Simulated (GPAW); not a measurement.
**Cost against accuracy in the optics of WS2 (Tungstenite)**

Aim: to see which settings the spectrum of WS2 (Tungstenite) depends on, and what each costs. The cell comes from an older database entry, whose edges can differ from later determinations, mostly by under a per cent.

Program: GPAW 26.7.0. Level of theory: DFT, PBE, plane-wave PAW (GPAW data sets), scalar-relativistic, RPA, optical limit. Results are calculated unless marked as measured.

The database entry behind the starting cell differs from later determinations by our own check (an axis about 1.4 % long against later determinations), so it need not match the best structure at ambient conditions.

## 1. The structure

The structure is hexagonal, space group P6_3/mmc (No. 194). The conventional cell has a = 3.180 Å, b = 3.180 Å, c = 12.500 Å, α = 90.00°, β = 90.00°, γ = 120.00°. Nearest to W lie 6 S at 2.41 Å. S has 3 W at 2.41 Å nearest. Farther neighbours and most contacts between anions are not listed.

As a file:

```
W S
1.0
     3.18000    0.00000    0.00000
    -1.59000    2.75396    0.00000
     0.00000    0.00000   12.50000
W S
2 4
Direct
  0.66667 0.33333 0.75000
  0.33333 0.66667 0.25000
  0.66667 0.33333 0.37500
  0.33333 0.66667 0.87500
  0.66667 0.33333 0.12500
  0.33333 0.66667 0.62500
```

## 2. Dielectric function, RPA

Local fields let the induced charge screen the field inside the cell, which as a rule lowers ε, most along directions where the density is uneven.

df.py

```python
from gpaw.response.df import DielectricFunction

df = DielectricFunction('full.gpw', frequencies={'type': 'nonlinear', 'domega0': 0.03, 'omega2': 8},
                        ecut=70,
                        eta=0.12,
                        nbands=84,
                        txt='df.txt')
for direction in ['x', 'z']:
    df.get_dielectric_function(xc='RPA', direction=direction, filename=f'df_{direction}.csv')
```

Launch:

```sh
> OMP_NUM_THREADS=1 python df.py
```

Numbers of over 12 decimals in the logs are rounded to 6 here.

The log of the run:

```text
Using integrator: PointIntegrator
NonLinearFrequencyDescriptor(from 0.000 to 105.287 eV, 545 points)
Nonperiodic BCs:  [False False False]
Using integrator: PointIntegrator
NonLinearFrequencyDescriptor(from 0.000 to 105.287 eV, 545 points)
Nonperiodic BCs:  [False False False]

Calculating chi0 body with:
    Ground state adapter containing:
    Number of spins: 1
    Number of kpoints: 432
    Number of irreducible kpoints: 50
    Number of completely occupied states: 26
    Number of partially occupied states: 26

    Linear response parametrization:
    q_c: [0.0, 0.0, 0.0]
[...]
Calculating chi0 optical extensions with:
    Ground state adapter containing:
    Number of spins: 1
    Number of kpoints: 432
    Number of irreducible kpoints: 50
    Number of completely occupied states: 26
    Number of partially occupied states: 26

    Linear response parametrization:
    Number of frequency points: 545
    Planewave cutoff: 70.0
    Number of bands: 84
    Number of planewaves: 149
    Broadening (eta): 0.12
Integrating chi0 head and wings.

Symmetries of q_c:
    Direct symmetries (Uq -> q): 12
    Indirect symmetries (TUq -> q): 0
In total 12 allowed symmetries.

50 groups of equivalent kpoints. 88.425926% reduction.

Integral kind: spectral function wings
```

Wall time 1.8 min (1 thread of Arm Neoverse V1, shared host); peak memory 0.83 GiB.

Numbers from this step:

* electronic dielectric constant ε∞, mean over x, y and z (by symmetry where fewer were run): 9.882
* main peak of Im epsilon, first axis: 3.353 eV

Values under the direct gap are tails of Lorentzian lines. Im ε against photon energy; read off at these points:

```
photon energy (eV)  E ∥ x   E ∥ z
              0.00      0       0
              0.50  0.113  0.0179
              1.00  0.290  0.0412
              1.50  0.926  0.0815
              2.00   2.72   0.193
              2.50   11.4    1.23
              3.00   15.4    2.98
              3.34   16.5    2.94
              3.50   16.1    2.56
              4.00   12.5    2.27
              4.50   12.1    2.11
              4.65   13.3    1.85
              5.00   11.5    2.03
              5.50   7.96    1.96
              6.00   8.81    2.14
              6.50   7.43    2.33
              7.00   6.28    2.46
              7.50   5.81    2.91
              8.00   3.95    3.19
              8.50   4.04    3.54
              9.00   3.41    4.56
              9.50   3.91    5.15
             10.00   3.41    6.22
             10.50   3.10    5.18
             11.00   3.41    5.78
             11.50   3.19    7.79
             12.00   2.87    6.41
             12.50   2.33    4.06
             13.00   2.17    2.92
             13.50   2.09    2.27
```

## 3. Scissors of 0.25 eV

A scissors shift moves all empty bands up rigidly, as a cheap stand-in for the quasiparticle correction.

df.py: that of step 2 with these lines changed.

```diff
@@ -6,2 +6,3 @@
                         nbands=84,
+                        eshift=0.25,
                         txt='df.txt')
```

Launch:

```sh
> OMP_NUM_THREADS=1 python df.py
```

The log of the run:

```text
Using integrator: PointIntegrator
NonLinearFrequencyDescriptor(from 0.000 to 105.287 eV, 545 points)
Nonperiodic BCs:  [False False False]
Using integrator: PointIntegrator
NonLinearFrequencyDescriptor(from 0.000 to 105.287 eV, 545 points)
Nonperiodic BCs:  [False False False]

Calculating chi0 body with:
    Ground state adapter containing:
    Number of spins: 1
    Number of kpoints: 432
    Number of irreducible kpoints: 50
    Number of completely occupied states: 26
    Number of partially occupied states: 26

    Linear response parametrization:
    q_c: [0.0, 0.0, 0.0]
[...]
Calculating chi0 optical extensions with:
    Ground state adapter containing:
    Number of spins: 1
    Number of kpoints: 432
    Number of irreducible kpoints: 50
    Number of completely occupied states: 26
    Number of partially occupied states: 26

    Linear response parametrization:
    Number of frequency points: 545
    Planewave cutoff: 70.0
    Number of bands: 84
    Number of planewaves: 149
    Broadening (eta): 0.12
Integrating chi0 head and wings.

Symmetries of q_c:
    Direct symmetries (Uq -> q): 12
    Indirect symmetries (TUq -> q): 0
In total 12 allowed symmetries.

50 groups of equivalent kpoints. 88.425926% reduction.

Integral kind: spectral function wings
```

Run time: 1.8 min. Hardware: 1 thread; peak memory 0.83 GiB.

Numbers from this step:

| Item | Value |
| --- | --- |
| electronic dielectric constant ε∞, mean over x, y and z (by symmetry where fewer were run) | 9.400 |
| main peak of Im epsilon, first axis | 3.604 eV |

The runs together, line E ∥ x. The Im ε, E ∥ x by photon energy; read off at these points:

```
photon energy (eV)  base run  scissors of 0.25 eV
              0.00         0                    0
              0.50     0.113               0.0874
              1.00     0.290                0.210
              1.50     0.926                0.484
              2.00      2.72                 3.14
              2.50      11.4                 4.78
              3.00      15.4                 12.0
              3.34      16.5                 15.3
              3.50      16.1                 15.7
              3.59      15.3                 16.6
              4.00      12.5                 14.6
              4.50      12.1                 12.2
              4.65      13.3                 11.4
              5.00      11.5                 12.6
              5.50      7.96                 10.1
              6.00      8.81                 8.21
              6.50      7.43                 8.07
              7.00      6.28                 6.82
              7.50      5.81                 5.98
              8.00      3.95                 4.58
              8.50      4.04                 3.92
              9.00      3.41                 3.98
              9.50      3.91                 3.91
             10.00      3.41                 3.59
             10.50      3.10                 3.28
             11.00      3.41                 3.28
             11.50      3.19                 3.77
             12.00      2.87                 3.15
             12.50      2.33                 2.46
             13.00      2.17                 2.27
             13.50      2.09                 2.18
```

ε∞ goes from 9.88 to 9.40 and the main peak goes from 3.35 to 3.60 eV, at about the same cost.

## 4. Scissors of 0.5 eV

df.py: that of step 3 with these lines changed.

```diff
@@ -6,3 +6,3 @@
                         nbands=84,
-                        eshift=0.25,
+                        eshift=0.5,
                         txt='df.txt')
```

Launch:

```sh
> OMP_NUM_THREADS=1 python df.py
```

The log of the run:

```text
Using integrator: PointIntegrator
NonLinearFrequencyDescriptor(from 0.000 to 105.287 eV, 545 points)
Nonperiodic BCs:  [False False False]
Using integrator: PointIntegrator
NonLinearFrequencyDescriptor(from 0.000 to 105.287 eV, 545 points)
Nonperiodic BCs:  [False False False]

Calculating chi0 body with:
    Ground state adapter containing:
    Number of spins: 1
    Number of kpoints: 432
    Number of irreducible kpoints: 50
    Number of completely occupied states: 26
    Number of partially occupied states: 26

    Linear response parametrization:
    q_c: [0.0, 0.0, 0.0]
[...]
Calculating chi0 optical extensions with:
    Ground state adapter containing:
    Number of spins: 1
    Number of kpoints: 432
    Number of irreducible kpoints: 50
    Number of completely occupied states: 26
    Number of partially occupied states: 26

    Linear response parametrization:
    Number of frequency points: 545
    Planewave cutoff: 70.0
    Number of bands: 84
    Number of planewaves: 149
    Broadening (eta): 0.12
Integrating chi0 head and wings.

Symmetries of q_c:
    Direct symmetries (Uq -> q): 12
    Indirect symmetries (TUq -> q): 0
In total 12 allowed symmetries.

50 groups of equivalent kpoints. 88.425926% reduction.

Integral kind: spectral function wings
```

Run time: 1.8 min. Hardware: 1 thread; peak memory 0.83 GiB.

This step gave:

- electronic dielectric constant ε∞, mean over x, y and z (by symmetry where fewer were run): 8.978
- main peak of Im epsilon, first axis: 3.857 eV

The runs together, line E ∥ x. The Im ε, E ∥ x by photon energy; read off at these points:

```
photon energy (eV)  base run  scissors of 0.5 eV
              0.00         0                   0
              0.50     0.113              0.0694
              1.00     0.290               0.160
              1.50     0.926               0.324
              2.00      2.72               0.954
              2.50      11.4                2.74
              3.00      15.4                11.5
              3.34      16.5                13.2
              3.50      16.1                15.5
              3.85      14.0                16.7
              4.00      12.5                16.2
              4.50      12.1                12.6
              4.65      13.3                12.9
              5.00      11.5                12.1
              5.50      7.96                11.5
              6.00      8.81                7.99
              6.50      7.43                8.85
              7.00      6.28                7.44
              7.50      5.81                6.30
              8.00      3.95                5.80
              8.50      4.04                3.95
              9.00      3.41                4.04
              9.50      3.91                3.41
             10.00      3.41                3.93
             10.50      3.10                3.42
             11.00      3.41                3.10
             11.50      3.19                3.42
             12.00      2.87                3.20
             12.50      2.33                2.87
             13.00      2.17                2.33
             13.50      2.09                2.18
```

ε∞ goes from 9.88 to 8.98 and the main peak goes from 3.35 to 3.86 eV, at about the same cost.

## 5. Scissors of 0.75 eV

The gap is opened by hand; the transitions move up and the static response falls.

df.py: that of step 4 with these lines changed.

```diff
@@ -6,3 +6,3 @@
                         nbands=84,
-                        eshift=0.5,
+                        eshift=0.75,
                         txt='df.txt')
```

Launch:

```sh
> OMP_NUM_THREADS=1 python df.py
```

The log of the run:

```text
Using integrator: PointIntegrator
NonLinearFrequencyDescriptor(from 0.000 to 105.287 eV, 545 points)
Nonperiodic BCs:  [False False False]
Using integrator: PointIntegrator
NonLinearFrequencyDescriptor(from 0.000 to 105.287 eV, 545 points)
Nonperiodic BCs:  [False False False]

Calculating chi0 body with:
    Ground state adapter containing:
    Number of spins: 1
    Number of kpoints: 432
    Number of irreducible kpoints: 50
    Number of completely occupied states: 26
    Number of partially occupied states: 26

    Linear response parametrization:
    q_c: [0.0, 0.0, 0.0]
[...]
Calculating chi0 optical extensions with:
    Ground state adapter containing:
    Number of spins: 1
    Number of kpoints: 432
    Number of irreducible kpoints: 50
    Number of completely occupied states: 26
    Number of partially occupied states: 26

    Linear response parametrization:
    Number of frequency points: 545
    Planewave cutoff: 70.0
    Number of bands: 84
    Number of planewaves: 149
    Broadening (eta): 0.12
Integrating chi0 head and wings.

Symmetries of q_c:
    Direct symmetries (Uq -> q): 12
    Indirect symmetries (TUq -> q): 0
In total 12 allowed symmetries.

50 groups of equivalent kpoints. 88.425926% reduction.

Integral kind: spectral function wings
```

Run time: 1.7 min. Hardware: 1 thread; peak memory 0.83 GiB.

Read-outs, printed or worked out from the files:

```
electronic dielectric constant ε∞, mean over x, y and z (by symmetry where fewer were run) : 8.604
main peak of Im epsilon, first axis                                                        : 4.111 eV
```

The runs together, line E ∥ x. The Im ε, E ∥ x by photon energy; read off at these points:

```
photon energy (eV)  base run  scissors of 0.75 eV
              0.00         0                    0
              0.50     0.113               0.0564
              1.00     0.290                0.127
              1.50     0.926                0.239
              2.00      2.72                0.508
              2.50      11.4                 3.16
              3.00      15.4                 4.83
              3.34      16.5                 11.5
              3.50      16.1                 12.0
              4.00      12.5                 15.7
              4.11      12.8                 16.7
              4.50      12.1                 14.7
              4.65      13.3                 13.6
              5.00      11.5                 12.3
              5.50      7.96                 12.6
              6.00      8.81                 10.1
              6.50      7.43                 8.25
              7.00      6.28                 8.09
              7.50      5.81                 6.83
              8.00      3.95                 5.98
              8.50      4.04                 4.58
              9.00      3.41                 3.92
              9.50      3.91                 3.98
             10.00      3.41                 3.91
             10.50      3.10                 3.60
             11.00      3.41                 3.28
             11.50      3.19                 3.28
             12.00      2.87                 3.77
             12.50      2.33                 3.15
             13.00      2.17                 2.46
             13.50      2.09                 2.28
```

ε∞ goes from 9.88 to 8.60 and the main peak goes from 3.35 to 4.11 eV, at about the same cost.

## 6. Scissors of 1 eV

df.py: that of step 5 with these lines changed.

```diff
@@ -6,3 +6,3 @@
                         nbands=84,
-                        eshift=0.75,
+                        eshift=1,
                         txt='df.txt')
```

Launch:

```sh
> OMP_NUM_THREADS=1 python df.py
```

The log of the run:

```text
Using integrator: PointIntegrator
NonLinearFrequencyDescriptor(from 0.000 to 105.287 eV, 545 points)
Nonperiodic BCs:  [False False False]
Using integrator: PointIntegrator
NonLinearFrequencyDescriptor(from 0.000 to 105.287 eV, 545 points)
Nonperiodic BCs:  [False False False]

Calculating chi0 body with:
    Ground state adapter containing:
    Number of spins: 1
    Number of kpoints: 432
    Number of irreducible kpoints: 50
    Number of completely occupied states: 26
    Number of partially occupied states: 26

    Linear response parametrization:
    q_c: [0.0, 0.0, 0.0]
[...]
Calculating chi0 optical extensions with:
    Ground state adapter containing:
    Number of spins: 1
    Number of kpoints: 432
    Number of irreducible kpoints: 50
    Number of completely occupied states: 26
    Number of partially occupied states: 26

    Linear response parametrization:
    Number of frequency points: 545
    Planewave cutoff: 70.0
    Number of bands: 84
    Number of planewaves: 149
    Broadening (eta): 0.12
Integrating chi0 head and wings.

Symmetries of q_c:
    Direct symmetries (Uq -> q): 12
    Indirect symmetries (TUq -> q): 0
In total 12 allowed symmetries.

50 groups of equivalent kpoints. 88.425926% reduction.

Integral kind: spectral function wings
```

The job ended after 1.8 min (1 thread; peak memory 0.83 GiB).

Numbers from this step:

* electronic dielectric constant ε∞, mean over x, y and z (by symmetry where fewer were run): 8.269
* main peak of Im epsilon, first axis: 4.354 eV

(Continued in part 2 of 2.)

[Machine, clock and banner lines and Python warnings are left out of the logs.]

[Logs are printed without paths, hosts, clocks, repeated set-up lines and the standing remarks that a program may print on its own settings, such as how far it seeks lower states.]

[Hosts, paths, dates, database ids (printed as entryN), source tags and the programs' standing remarks are cut or masked in the printed files.]
